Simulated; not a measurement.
# Quasiparticle gap of PdS2 (layers cut from the bulk crystal)

Wanted: the gap of PdS2 (layers cut from the bulk crystal) with a many-body correction, and the time that it takes.

Method: PBEsol, then G0W0 on it, plane waves, PAW.

Most raw output is cut from this account.

## 1. The structure

The cell holds 6 atoms: 4 S and 2 Pd. Its edges and angles: a = 5.460 Å, b = 5.541 Å, c = 29.500 Å, α = 90.0°, β = 90.0°, γ = 90.0°. It derives from PdS2. Vacuum lies along c.

Structure file:

```cif
data_structure
_symmetry_space_group_name_H-M 'P 1'
_symmetry_Int_Tables_number 1
_cell_length_a 5.4600
_cell_length_b 5.5410
_cell_length_c 29.5000
_cell_angle_alpha 90.000
_cell_angle_beta 90.000
_cell_angle_gamma 90.000
_cell_volume 892.49
loop_
_atom_site_label
_atom_site_type_symbol
_atom_site_fract_x
_atom_site_fract_y
_atom_site_fract_z
_atom_site_occupancy
S1 S 0.39300 0.88800 0.48085 1
S2 S 0.10700 0.38800 0.48085 1
Pd3 Pd 0.50000 0.50000 0.50000 1
Pd4 Pd 0.00000 0.00000 0.50000 1
S5 S 0.60700 0.11200 0.51915 1
S6 S 0.89300 0.61200 0.51915 1
```

The start is a generated structure, not a measured one. The default PAW set here is soft_2. Its files were made with PBE. The Coulomb interaction is cut off across the vacuum.

## 2. Relaxing the structure

The structure is relaxed first.

This step: DFT, PBEsol-D3(BJ), plane waves, PAW.

File input.yaml:

```yaml
crystal:
  lattice:
    - [5.46, 0.0, 0.0]
    - [0.0, 5.541, 0.0]
    - [0.0, 0.0, 29.5]
  atoms:
    - { symbol: S, position: [0.393, 0.888, 0.4808533869] }
    - { symbol: S, position: [0.107, 0.388, 0.4808533869] }
    - { symbol: Pd, position: [0.5, 0.5, 0.5] }
    - { symbol: Pd, position: [0.0, 0.0, 0.5] }
    - { symbol: S, position: [0.607, 0.112, 0.5191466131] }
    - { symbol: S, position: [0.893, 0.612, 0.5191466131] }
  periodic: [true, true, false]
kpoints:
  mp_grid: { grid: [4, 4, 1] }
hamiltonian:
  xc: pbesol
  dispersion: d3bj
scf:
  occupations: { method: fermi_dirac, width: 0.02 }
relax:
  f_tol: 0.01
  max_steps: 100
  cell: {}
```

On the command line:

```bash
$ dft run input.yaml --threads 4 --pin off --max-ram 17510MiB --backend cpu --events-out ev --progress --plain --runs-dir out
```

It took 25 s on 4 threads of Arm Neoverse V1, shared host; peak memory 1.3 GiB; 96 s of CPU time.

The steps of the relaxation:

```csv
step,energy less that of the first step (eV),largest force component (eV/Å),volume (Å³)
1,0.0000,0.6192,892.49
2,-0.0815,0.1536,879.00
3,-0.0947,0.0393,865.93
4,-0.0950,0.0070,865.32
5*,-0.0944,0.0070,865.32
```

Relaxation steps marked * repeat the geometry before them on a plane-wave basis chosen anew for their cell, so energy and pressure can jump there.

Forces are held to the 4 operations that the run works with; a distortion that breaks them can't arise in this run.

```csv
cell as run,before,after,change
a (Å),5.460,5.359,-1.9 %
b (Å),5.541,5.474,-1.2 %
```

The atoms that moved most (Å, along periodic axes as changes of fractional coordinates times the final cell, across vacuum about the mean position):

```csv
atom,dx,dy,dz,length
S2,-0.016,0.002,-0.084,0.086
S1,0.016,0.002,-0.084,0.086
S6,0.016,-0.002,0.084,0.086
S5,-0.016,-0.002,0.084,0.086
```

Final coordinates:

```cif
data_structure
_symmetry_space_group_name_H-M 'P 1'
_symmetry_Int_Tables_number 1
_cell_length_a 5.3590
_cell_length_b 5.4736
_cell_length_c 29.5000
_cell_angle_alpha 90.000
_cell_angle_beta 90.000
_cell_angle_gamma 90.000
_cell_volume 865.32
loop_
_atom_site_label
_atom_site_type_symbol
_atom_site_fract_x
_atom_site_fract_y
_atom_site_fract_z
_atom_site_occupancy
S1 S 0.39607 0.88828 0.47801 1
S2 S 0.10393 0.38828 0.47801 1
Pd3 Pd 0.50000 0.50000 0.50000 1
Pd4 Pd 0.00000 0.00000 0.50000 1
S5 S 0.60393 0.11172 0.52199 1
S6 S 0.89607 0.61172 0.52199 1
```

## 3. Bands along the symmetry lines

Levels along a band path and on the mesh show where this functional puts the band edges.

This step: DFT, PBEsol, plane waves, PAW.

The cell differs from the one that the last finished run ended in (c 29.500 → 25.800 Å).

File input.yaml:

```yaml
crystal:
  lattice:
    - [5.3589725891, 0.0, 0.0]
    - [0.0, 5.4735729387, 0.0]
    - [0.0, 0.0, 25.8]
  atoms:
    - { symbol: S, position: [0.396071187, 0.8882803099, 0.4748556201] }
    - { symbol: S, position: [0.103928813, 0.3882803099, 0.4748556201] }
    - { symbol: Pd, position: [0.5, 0.5, 0.5] }
    - { symbol: Pd, position: [0.0, 0.0, 0.5] }
    - { symbol: S, position: [0.603928813, 0.1117196901, 0.5251443799] }
    - { symbol: S, position: [0.896071187, 0.6117196901, 0.5251443799] }
  periodic: [true, true, false]
kpoints:
  mp_grid: { grid: [4, 4, 1] }
  band_path:
    path: [[0, 0, 0], [0.5, 0, 0], [0.5, 0.5, 0], [0, 0.5, 0], [0, 0, 0]]
    npoints: 10
hamiltonian:
  xc: pbesol
scf:
  occupations: { method: fermi_dirac, width: 0.02 }
  n_extra_bands: 6
output:
  eigenvalues: true
  forces: true
  stress: true
  write_density: true
  write_potential: true
  elf: true
  volumetric_format: npy
```

Run time: 15 s. Hardware: 4 threads; peak memory 1.2 GiB.

This step gave:

* filled bands: 30
* gap: 1.388 eV
* valence top at: k = (0.300, 0.000, 0.000)
* conduction bottom at: S
* least direct gap: 1.704 eV
* cell height: 25.8 Å
* thickness between outer atoms: 1.297 Å
* ionisation potential (top face): 5.583 eV
* electron affinity (top face): 4.196 eV

Over mesh and path the gap is 1.388 eV, from k = (0.300, 0.000, 0.000) to k = (0.500, 0.500, 0.000). The least direct gap found is 1.704 eV, at k = (0.400, 0.000, 0.000). On the 4×4×1 mesh alone the same run gives 1.394 eV, so that mesh misses an edge of PBEsol: 1.394 − 1.388 = +0.006 eV.

Electronic bands along the path, in eV, zero at the top of the highest nominally filled band:

```csv
point,band 27,band 28,band 29,band 30,band 31,band 32,band 33,band 34
Γ,-1.55,-0.91,-0.85,-0.01,2.20,2.39,2.64,3.34
halfway,-1.64,-1.14,-0.78,-0.01,1.86,2.27,2.77,2.97
X,-1.50,-1.50,-0.18,-0.18,1.72,1.72,3.14,3.14
halfway,-1.48,-1.48,-0.49,-0.49,1.70,1.70,3.19,3.19
S,-1.37,-1.37,-0.93,-0.93,1.39,1.39,3.48,3.48
halfway,-1.16,-1.16,-0.67,-0.67,1.54,1.54,3.08,3.08
Y,-1.31,-1.31,-0.30,-0.30,1.91,1.91,2.62,2.62
halfway,-1.57,-1.10,-0.83,-0.09,2.00,2.06,2.54,3.26
Γ,-1.55,-0.91,-0.85,-0.01,2.20,2.39,2.64,3.34
```

Electrostatic potential energy in the ca plane at fractional y = 0.000, with atoms of Pd within 0.2 Å of it. With pseudopotentials it is smooth inside the atoms' cores, unlike the true potential.

Values in eV, 8 rows by 16 columns, each cell a mean:
```
  0   0   0   0   0   0   0 -10 -34 -17  -1   0   0   0   0   0
  0   0   0   0   0   0   0  -2 -13  -8  -1   0   0   0   0   0
  0   0   0   0   0   0   0  -2 -13 -23  -2   0   0   0   0   0
  0   0   0   0   0   0   0  -8 -18 -24  -2   0   0   0   0   0
  0   0   0   0   0   0  -1 -22 -22  -6  -1   0   0   0   0   0
  0   0   0   0   0   0  -1 -14 -13  -2   0   0   0   0   0   0
  0   0   0   0   0   0  -1  -5 -20  -6   0   0   0   0   0   0
  0   0   0   0   0   0   0 -12 -35 -19  -1   0   0   0   0   0
```
Columns run along c (16.0 Å, from fractional 0.18 to 0.80 of the cell; values clipped at the 3rd and 97th percentile), rows up along a (5.4 Å). Atoms in or near the plane, at fractional coordinates: Pd at (0.50, 0.00).

Valence density in the ca plane at fractional y = 0.000, with atoms of Pd within 0.2 Å of it. It is the smooth field of the valence electrons, not physical close to the nuclei.

Values in units of 1e0 e/Å³, 8 rows by 16 columns, each cell a mean:
```
0.0 0.0 0.0 0.0 0.0 0.0 0.0 0.6 7.2 1.5 0.0 0.0 0.0 0.0 0.0 0.0
0.0 0.0 0.0 0.0 0.0 0.0 0.0 0.1 0.7 0.4 0.1 0.0 0.0 0.0 0.0 0.0
0.0 0.0 0.0 0.0 0.0 0.0 0.0 0.1 0.5 0.8 0.1 0.0 0.0 0.0 0.0 0.0
0.0 0.0 0.0 0.0 0.0 0.0 0.0 0.4 0.8 0.8 0.2 0.0 0.0 0.0 0.0 0.0
0.0 0.0 0.0 0.0 0.0 0.0 0.1 0.8 0.8 0.3 0.1 0.0 0.0 0.0 0.0 0.0
0.0 0.0 0.0 0.0 0.0 0.0 0.1 0.6 0.6 0.1 0.0 0.0 0.0 0.0 0.0 0.0
0.0 0.0 0.0 0.0 0.0 0.0 0.0 0.3 1.5 0.4 0.0 0.0 0.0 0.0 0.0 0.0
0.0 0.0 0.0 0.0 0.0 0.0 0.0 0.8 9.9 2.1 0.0 0.0 0.0 0.0 0.0 0.0
```
Columns run along c (16.0 Å, from fractional 0.18 to 0.80 of the cell), rows up along a (5.4 Å). Atoms in or near the plane, at fractional coordinates: Pd at (0.50, 0.00).

## 4. One-shot GW

G0W0 replaces the xc potential by a self-energy built once from the orbitals of the start. Levels are corrected in the window of bands that the input names, at points of the mesh.

This step: G0W0 on PBEsol, plane waves, PAW.

input.yaml, the sections that differ from step 3:

```yaml
kpoints:
  mp_grid: { grid: [2, 2, 1] }
scf:
  occupations: { method: fixed }
  convergence: { dr2_threshold: 1.0e-10 }
gw:
  n_empty_bands: 607
  ecut_chi: 50.0
  qp_bands: [v2, c2]
  qp_kpoints: band_edges
  screening: { model: contour_deformation }
# crystal, hamiltonian: as in step 3
# output: removed
```

The job ended after 3.1 min (4 threads; peak memory 6.1 GiB).

Numbers from this step:

| Quantity | Value |
| --- | --- |
| bands summed | 637 |
| plane waves in the screening matrix | 597 |
| q-points in the mesh | 4 |
| G0W0 gap over the corrected points | 2.610 eV |
| k of the valence top | 0, 0, 0 |
| k of the conduction bottom | -0.5, -0.5, 0 |
| starting gap on the mesh | 1.362 eV |
| Z at the valence top | 0.6876 |
| Z at the conduction bottom | 0.6969 |
| least direct G0W0 gap over the corrected points | 2.965 eV |

Over all 4 irreducible mesh points the G0W0 gap is 2.610 eV, from k = Γ to k = (-0.500, -0.500, 0.000). The PBEsol gap of this run on the mesh is 1.362 eV. The two states that bound the G0W0 gap lie that far apart at the start, so the correction of the gap is 2.610 − 1.362 = +1.248 eV. The start of this run differs from the step before in mesh (4×4×1 and 2×2×1). The program's warnings for this run: eigensolver not converged.

Labels follow the order of the start: v1 is the top filled band, c1 the lowest empty one; levels that stay degenerate share a row, the window can cut a multiplet, doubted levels are not marked in this list, bands outside the window were not corrected, and the list may be a part of the corrected levels. Levels before and after the correction, in eV, zero at the valence-band top of each column:

```csv
,conduction bottom,valence top
Kohn-Sham,1.36,0.00
G0W0,2.61,0.00
```

```csv
,level,occupation,energy (eV)
Kohn-Sham,Γ v2,2,-0.883
Kohn-Sham,Γ v1,2,0.000
Kohn-Sham,Γ c1,0,2.189
Kohn-Sham,Γ c2,0,2.411
Kohn-Sham,(-0.5 -0.5 0) v2-v1,2,-0.905
Kohn-Sham,(-0.5 -0.5 0) c1-c2,0,1.362
G0W0,Γ v2,2,-0.896
G0W0,Γ v1,2,0.000
G0W0,Γ c1,0,3.315
G0W0,Γ c2,0,3.500
G0W0,(-0.5 -0.5 0) v2-v1,2,-0.964
G0W0,(-0.5 -0.5 0) c1-c2,0,2.610
```

The parts of the quasiparticle energy for the two states that bound the G0W0 gap, in eV on the run's own scale (QP = start + Σx + Σc − Vxc, with Σc at the quasiparticle energy):

```csv
edge,k,band,start,Σx,Σc,Vxc,Z,QP
valence top,Γ,30,−5.648,−23.677,3.259,−20.222,0.688,−5.844
conduction bottom,"(-0.500, -0.500, 0.000)",31,−4.286,−19.512,−2.834,−23.397,0.697,−3.234
```

## 5. Spin-orbit coupling

This run has two-component orbitals with spin-orbit coupling.

This step: DFT, PBEsol with spin-orbit coupling, plane waves, PAW.

input.yaml, the sections that differ from step 4:

```yaml
kpoints:
  mp_grid: { grid: [4, 4, 1] }
  band_path:
    path:
      - [0.0, 0.0, 0.0]
      - [0.5, 0.0, 0.0]
      - [0.5, 0.5, 0.0]
      - [0.0, 0.5, 0.0]
      - [0.3, 0.0, 0.0]
      - [0.4, 0.0, 0.0]
    npoints: 1
scf:
  occupations: { method: fixed }
  n_extra_bands: 12
magnetization:
  noncollinear: true
  spin_orbit: true
output:
  eigenvalues: true
  forces: true
  stress: true
# crystal, hamiltonian: as in step 4
# gw: removed
```

It took 70 s on 4 threads; peak memory 3.1 GiB; 4.6 min of CPU time.

This step gave:

```yaml
gap: 1.369 eV
valence_top_at: k = (0.300, 0.000, 0.000)
conduction_bottom_at: S
least_direct_gap: 1.701 eV
cell_height: 25.8 Å
thickness_between_outer_atoms: 1.297 Å
ionisation_potential_top_face: 5.580 eV
electron_affinity_top_face: 4.211 eV
```

Over mesh and listed points the gap is 1.369 eV, from k = (0.300, 0.000, 0.000) to k = (0.500, 0.500, 0.000). The least direct gap found is 1.701 eV, at k = (0.400, 0.000, 0.000). On the 4×4×1 mesh alone the same run gives 1.370 eV, so that mesh misses an edge of PBEsol+SOC: 1.370 − 1.369 = +0.001 eV. PBEsol+SOC against PBEsol: 1.369 − 1.388 = −0.019 eV, with the same mesh, set of files (read in its fully relativistic form for the spin-orbit run) and cutoff, and both edges at the same k points. The spin-orbit run sees mesh and listed points alone, so its gap is an upper bound: the coupling can move an edge off these points, and the change over the zone, its sign included where it is small, is not known.

## 6. Side by side

Each gap is the least one over the points named; times are wall times on shared hosts, not benchmarks. A G0W0 time includes the run's own self-consistent start. Runs with listed points see these and the mesh alone, so an edge that moves elsewhere is missed. Rows marked * are further runs, not shown as steps, whose inputs differ from the G0W0 step on the same start in the columns given; solver thresholds can differ too. Rows marked ? have an edge level that the program doubts. Symmetry makes (0.500, 0.500, 0.000) and (-0.500, -0.500, 0.000) one point.

```csv
level,mesh,"files, cutoff","bands summed, screening",points,gap (eV),valence top,conduction bottom,least direct gap (eV),time
PBEsol,4×4×1,"soft_2 PAW, 420 eV",-,mesh and path,1.388,"(0.300, 0.000, 0.000)","(0.500, 0.500, 0.000)",1.704,15 s
PBEsol+SOC,4×4×1,"soft_2 PAW, 420 eV",-,mesh and listed points,1.369,"(0.300, 0.000, 0.000)","(0.500, 0.500, 0.000)",1.701,70 s
G0W0@PBEsol*?,2×2×1,"soft_2 PAW, 420 eV","284, 28 eV",all 4 irreducible mesh points,2.653,Γ,"(-0.500, -0.500, 0.000)",3.019,40 s
G0W0@PBEsol,2×2×1,"soft_2 PAW, 420 eV","637, 50 eV",all 4 irreducible mesh points,2.610,Γ,"(-0.500, -0.500, 0.000)",2.965,3.1 min
```

## 7. Summary of results

| Quantity | Value |
| --- | --- |
| PBEsol gap over mesh and path | 1.388 eV, from k = (0.300, 0.000, 0.000) to k = (0.500, 0.500, 0.000) |
| G0W0@PBEsol gap over all 4 irreducible mesh points | 2.610 eV, from k = Γ to k = (-0.500, -0.500, 0.000) |
| PBEsol+SOC gap over mesh and listed points | 1.369 eV |
| GW settings | 2×2×1 mesh, 607 empty bands, screening to 50 eV |
| known limits | finite bands, screening cutoff and k mesh; no spin-orbit coupling in G0W0; no spin polarisation; screening cutoff under 40 eV in some runs; crude mesh |

Over all 4 irreducible mesh points the G0W0 gap is 2.610 eV, from k = Γ to k = (-0.500, -0.500, 0.000). The PBEsol gap of this run on the mesh is 1.362 eV. The two states that bound the G0W0 gap lie that far apart at the start, so the correction of the gap is 2.610 − 1.362 = +1.248 eV. The valence state moves by −5.844 − (−5.648) = −0.196 eV and the conduction state by −3.234 − (−4.286) = +1.052 eV, on the run's own scale; how far single levels stand from their limit in bands is not shown. Over mesh and path, PBEsol puts the valence top at k = (0.300, 0.000, 0.000), which is no corrected point. The start's gap on the mesh of the G0W0 run, 1.362 eV, is no wider than the 1.388 eV found there (the runs differ in mesh (4×4×1 and 2×2×1)), so it is not shown that this mesh misses an edge. Levels at other points were not corrected, so a lower G0W0 gap elsewhere in the zone is not ruled out. From 284 bands and 28 eV to 637 bands and 50 eV the gap moves by 2.610 − 2.653 = −0.043 eV; bands and screening cutoff rise together, so their parts are not told apart. Two runs can't test a law of convergence, so the limit is not known. PBEsol+SOC against PBEsol: 1.369 − 1.388 = −0.019 eV, with the same mesh, set of files (read in its fully relativistic form for the spin-orbit run) and cutoff, and both edges at the same k points. The spin-orbit run sees mesh and listed points alone, so its gap is an upper bound: the coupling can move an edge off these points, and the change over the zone, its sign included where it is small, is not known. What spin-orbit coupling does to the G0W0 levels was not computed, so no sum with the G0W0 gap is formed. For the G0W0 step: the program's warnings for this run: eigensolver not converged. The G0W0 runs are scalar-relativistic. The runs have no spin polarisation, and the cell holds Pd; whether a magnetic state lies lower is not shown here. Where d states form a band edge, one-shot GW is known to depend on its start; the orbital character of the edges was not analysed here. No pair of G0W0 runs that differ in the mesh alone is shown (2×2×1 is a supercell whose nearest images lie 11 Å apart), so the error from the mesh is not known here. G0W0 is shown with one set of atomic data (soft_2 PAW), so the error from the files is not known here. A screening cutoff under 40 eV is crude: G0W0@PBEsol with 284 bands at 28 eV. The 2×2×1 mesh is crude for this cell: the images of its supercell lie only 11 Å apart.

[Paths, hosts, dates, memory and timing lines, banners, echoed tables and standing remarks are left out of the program output.]

[Logs are printed without paths, hosts, clocks, repeated set-up lines and the standing remarks that a program may print on its own settings, such as how far it seeks lower states.]

[Runs of the session that timed out or met a known fault of the program may be left out.]

[Cells called generated may have been cut or substituted from an entry of the Crystallography Open Database or the Materials Project.]

[Hosts, paths, dates, database ids (printed as entryN), source tags and the programs' standing remarks are cut or masked in the printed files.]
